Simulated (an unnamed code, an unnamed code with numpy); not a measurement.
# MgS: band edges against volume, part 2 of 2

How do the gap and the masses of MgS follow its volume? The cell was relaxed beforehand at this level; its volume lies 0.1 % under that of the starting entry.

unnamed code; DFT r2SCAN, scalar-relativistic, plane waves, PAW; PAW set soft_1.

So far, gap on the ground-state mesh (eV): step 2 (tighter thresholds) 4.14; step 10 (band edges, V/V0 = 0.96) 4.29; step 12 (band edges, V/V0 = 1.04) 3.93; step 14 (band edges, V/V0 = 0.94) 4.27; step 16 (band edges, V/V0 = 1.06) 3.84.

**17. Cell, V/V0 = 0.91**

The cell differs from the one that the last finished run ended in (a 4.084 → 3.881 Å, b 4.084 → 3.881 Å, c 4.084 → 3.881 Å).

File input.yaml:

```yaml
crystal:
  lattice:
    - [0.0, 2.7444417148, 2.7444417148]
    - [2.7444417148, 0.0, 2.7444417148]
    - [2.7444417148, 2.7444417148, 0.0]
  atoms:
    - { symbol: Mg, position: [0.0, 0.0, 0.0] }
    - { symbol: S, position: [0.25, 0.25, 0.25] }
kpoints:
  mp_grid: { grid: [6, 6, 6] }
hamiltonian:
  xc: r2scan
  pseudopotentials: { kind: paw, paw: { folder: soft_1 } }
scf:
  occupations: { method: gaussian, width: 0.02 }
output:
  forces: true
  stress: true
  eigenvalues: true
```

On the command line:

```bash
> dft run input.yaml --threads 4 --pin off --max-ram 9216MiB --backend cpu --events-out ev --progress --plain --runs-dir out
```

Run time: 0.73 s. Hardware: 4 threads of Arm Neoverse V2, shared host; peak memory 0.39 GiB.

The pressure is 6.81 GPa.

The run ends at a pressure of 6.81 GPa.

**18. Band edges, V/V0 = 0.91**

input.yaml, the sections that differ from step 17:

```yaml
scf:
  occupations: { method: gaussian, width: 0.01 }
  n_extra_bands: 8
output:
  eigenvalues: true
  eigenstates:
    kpoints:
      - [0.0, 0.0, 0.0]
      - [0.0, 0.003494332, 0.003494332]
      - [0.003494332, 0.0, 0.003494332]
      - [0.003494332, 0.003494332, 0.0]
      - [0.002470866, 0.002470866, 0.004941731]
      - [-0.002470866, 0.002470866, 0.0]
      - [0.002470866, 0.004941731, 0.002470866]
      - [-0.002470866, 0.0, 0.002470866]
      [... 151 more points cut here ...]
checkpoint:
  read: start.run
  write: ck
  compress: false
  write_wavefunctions: false
  write_every: 100000
# crystal, kpoints, hamiltonian: as in step 17
```

Elapsed: 2.9 s, on 4 threads; peak memory 0.38 GiB.

Principal masses from central differences at 0.008 and 0.03 1/Å; none where several bands meet, where no mass tensor could be fitted or where the gap at the point is too small for a parabola. Band extrema:

```
      band  point  k1   k2   k3  valleys in the zone  degeneracy  E - E_VBM (eV)  direct gap there (eV)  m1 (m_e)  m2 (m_e)  m3 (m_e)  DOS mass of one valley (m_e)  conductivity mass (m_e)  non-parabolicity (1/eV)
conduction      Γ   0    0    0                    1           1           4.661                  4.661     0.281     0.281     0.281                         0.281                    0.281                        -
conduction      X   0  0.5  0.5                    3           1           4.237                  5.397     0.372     0.372     0.559                         0.426                    0.419                        -
   valence      Γ   0    0    0                    1           3               0                  4.661         -         -         -                             -                        -                        -
```

The gap is 4.237 eV, +97 meV against the first member of the series.

**19. Cell, V/V0 = 0.88**

The cell differs from the one that the last finished run ended in (a 3.881 → 3.838 Å, b 3.881 → 3.838 Å, c 3.881 → 3.838 Å).

input.yaml, the sections that differ from step 18:

```yaml
crystal:
  lattice:
    - [0.0, 2.7139453937, 2.7139453937]
    - [2.7139453937, 0.0, 2.7139453937]
    - [2.7139453937, 2.7139453937, 0.0]
  atoms:
    - { symbol: Mg, position: [0.0, 0.0, 0.0] }
    - { symbol: S, position: [0.25, 0.25, 0.25] }
scf:
  occupations: { method: gaussian, width: 0.02 }
output:
  forces: true
  stress: true
  eigenvalues: true
# kpoints, hamiltonian: as in step 18
# checkpoint: removed
```

Run time: 0.72 s. Hardware: 4 threads; peak memory 0.38 GiB; 2.3 s of CPU time.

The pressure is 9.88 GPa.

The run ends at a pressure of 9.88 GPa.

**20. Band edges, V/V0 = 0.88**

input.yaml, the sections that differ from step 19:

```yaml
scf:
  occupations: { method: gaussian, width: 0.01 }
  n_extra_bands: 8
output:
  eigenvalues: true
  eigenstates:
    kpoints:
      - [0.0, 0.0, 0.0]
      - [0.0, 0.003455503, 0.003455503]
      - [0.003455503, 0.0, 0.003455503]
      - [0.003455503, 0.003455503, 0.0]
      - [0.002443409, 0.002443409, 0.004886819]
      - [-0.002443409, 0.002443409, 0.0]
      - [0.002443409, 0.004886819, 0.002443409]
      - [-0.002443409, 0.0, 0.002443409]
      [... 151 more points cut here ...]
checkpoint:
  read: start.run
  write: ck
  compress: false
  write_wavefunctions: false
  write_every: 100000
# crystal, kpoints, hamiltonian: as in step 19
```

Elapsed: 2.8 s, on 4 threads; peak memory 0.38 GiB; 10 s of CPU time.

Principal masses from central differences at 0.008 and 0.03 1/Å; none where several bands meet, where no mass tensor could be fitted or where the gap at the point is too small for a parabola. Band extrema:

```
      band  point  k1   k2   k3  valleys in the zone  degeneracy  E - E_VBM (eV)  direct gap there (eV)  m1 (m_e)  m2 (m_e)  m3 (m_e)  DOS mass of one valley (m_e)  conductivity mass (m_e)  non-parabolicity (1/eV)
conduction      Γ   0    0    0                    1           1           4.856                  4.856     0.284     0.284     0.284                         0.284                    0.284                        -
conduction      X   0  0.5  0.5                    3           1             4.2                  5.403     0.371     0.371     0.557                         0.425                    0.417                        -
   valence      Γ   0    0    0                    1           3               0                  4.856         -         -         -                             -                        -                        -
```

The gap is 4.200 eV, +60 meV against the first member of the series.

**21. The series**

This step: DFT r2SCAN, scalar-relativistic, plane waves, PAW; PAW set soft_1 (unnamed code with numpy post-processing).

Volume imposed; symmetry fixes shape and sites; hole masses are thermal values and scatter by a few per cent. Series, by row:

```csv
V/V0,strain of the first free axis,strain of the second free axis,pressure (GPa),volume (Å³/atom),gap (eV),VBM,CBM,electron conductivity mass (m_e),hole conductivity mass (m_e)
0.88,-,-,9.88,19.99,4.2,Γ,X,0.417,1.31
0.91,-,-,6.81,20.67,4.237,Γ,X,0.419,1.35
0.94,-,-,4.19,21.35,4.269,Γ,X,0.424,1.39
0.96,-,-,2.64,21.81,4.287,Γ,X,0.428,1.41
0.98,-,-,1.25,22.26,4.248,Γ,Γ,0.275,1.44
1,-,-,-0.01,22.71,4.14,Γ,Γ,0.274,1.49
1.02,-,-,-1.14,23.17,4.036,Γ,Γ,0.272,1.52
1.04,-,-,-2.17,23.62,3.935,Γ,Γ,0.271,1.54
1.06,-,-,-3.11,24.08,3.838,Γ,Γ,0.27,1.57
```

**22. Outcome**

```
V/V0 = 0.88 : gap 4.200 eV, electron conductivity mass 0.417 mₑ, pressure 9.9 GPa
V/V0 = 0.91 : gap 4.237 eV, electron conductivity mass 0.419 mₑ, pressure 6.8 GPa
V/V0 = 0.94 : gap 4.269 eV, electron conductivity mass 0.424 mₑ, pressure 4.2 GPa
V/V0 = 0.96 : gap 4.287 eV, electron conductivity mass 0.428 mₑ, pressure 2.6 GPa
V/V0 = 0.98 : gap 4.248 eV, electron conductivity mass 0.275 mₑ, pressure 1.2 GPa
V/V0 = 1    : gap 4.140 eV, electron conductivity mass 0.274 mₑ, pressure 0.0 GPa
V/V0 = 1.02 : gap 4.036 eV, electron conductivity mass 0.272 mₑ, pressure -1.1 GPa
V/V0 = 1.04 : gap 3.935 eV, electron conductivity mass 0.271 mₑ, pressure -2.2 GPa
V/V0 = 1.06 : gap 3.838 eV, electron conductivity mass 0.27 mₑ, pressure -3.1 GPa
```

**Reading.** A parabola through the 5 volumes nearest rest with the conduction minimum at Γ gives dE_g/dlnV = -5.32 eV at V/V0 = 1, and the pressures give a bulk modulus of 60 GPa there, so the gap moves by 89 meV/GPa. The structure type is kept, and no dislocations or phase changes relieve the strain. Masses in the series are curvatures where the edge is a single band and thermal averages where it is degenerate or crowded, so they are not all alike in kind. Semilocal functionals usually give gaps that are too small, and light masses that are too light along with them. Without spin–orbit coupling the valence top is threefold; the coupling would split off one band and change the heavy-hole masses. The PAW files were made for PBE, whichever functional acts on the valence electrons.

[Launcher and loader lines and one remark on files are left out of these logs.]

[Logs are printed without paths, hosts, clocks, repeated set-up lines and the standing remarks that a program may print on its own settings, such as how far it seeks lower states.]

[Hosts, paths, dates, database ids (printed as entryN), source tags and the programs' standing remarks are cut or masked in the printed files.]
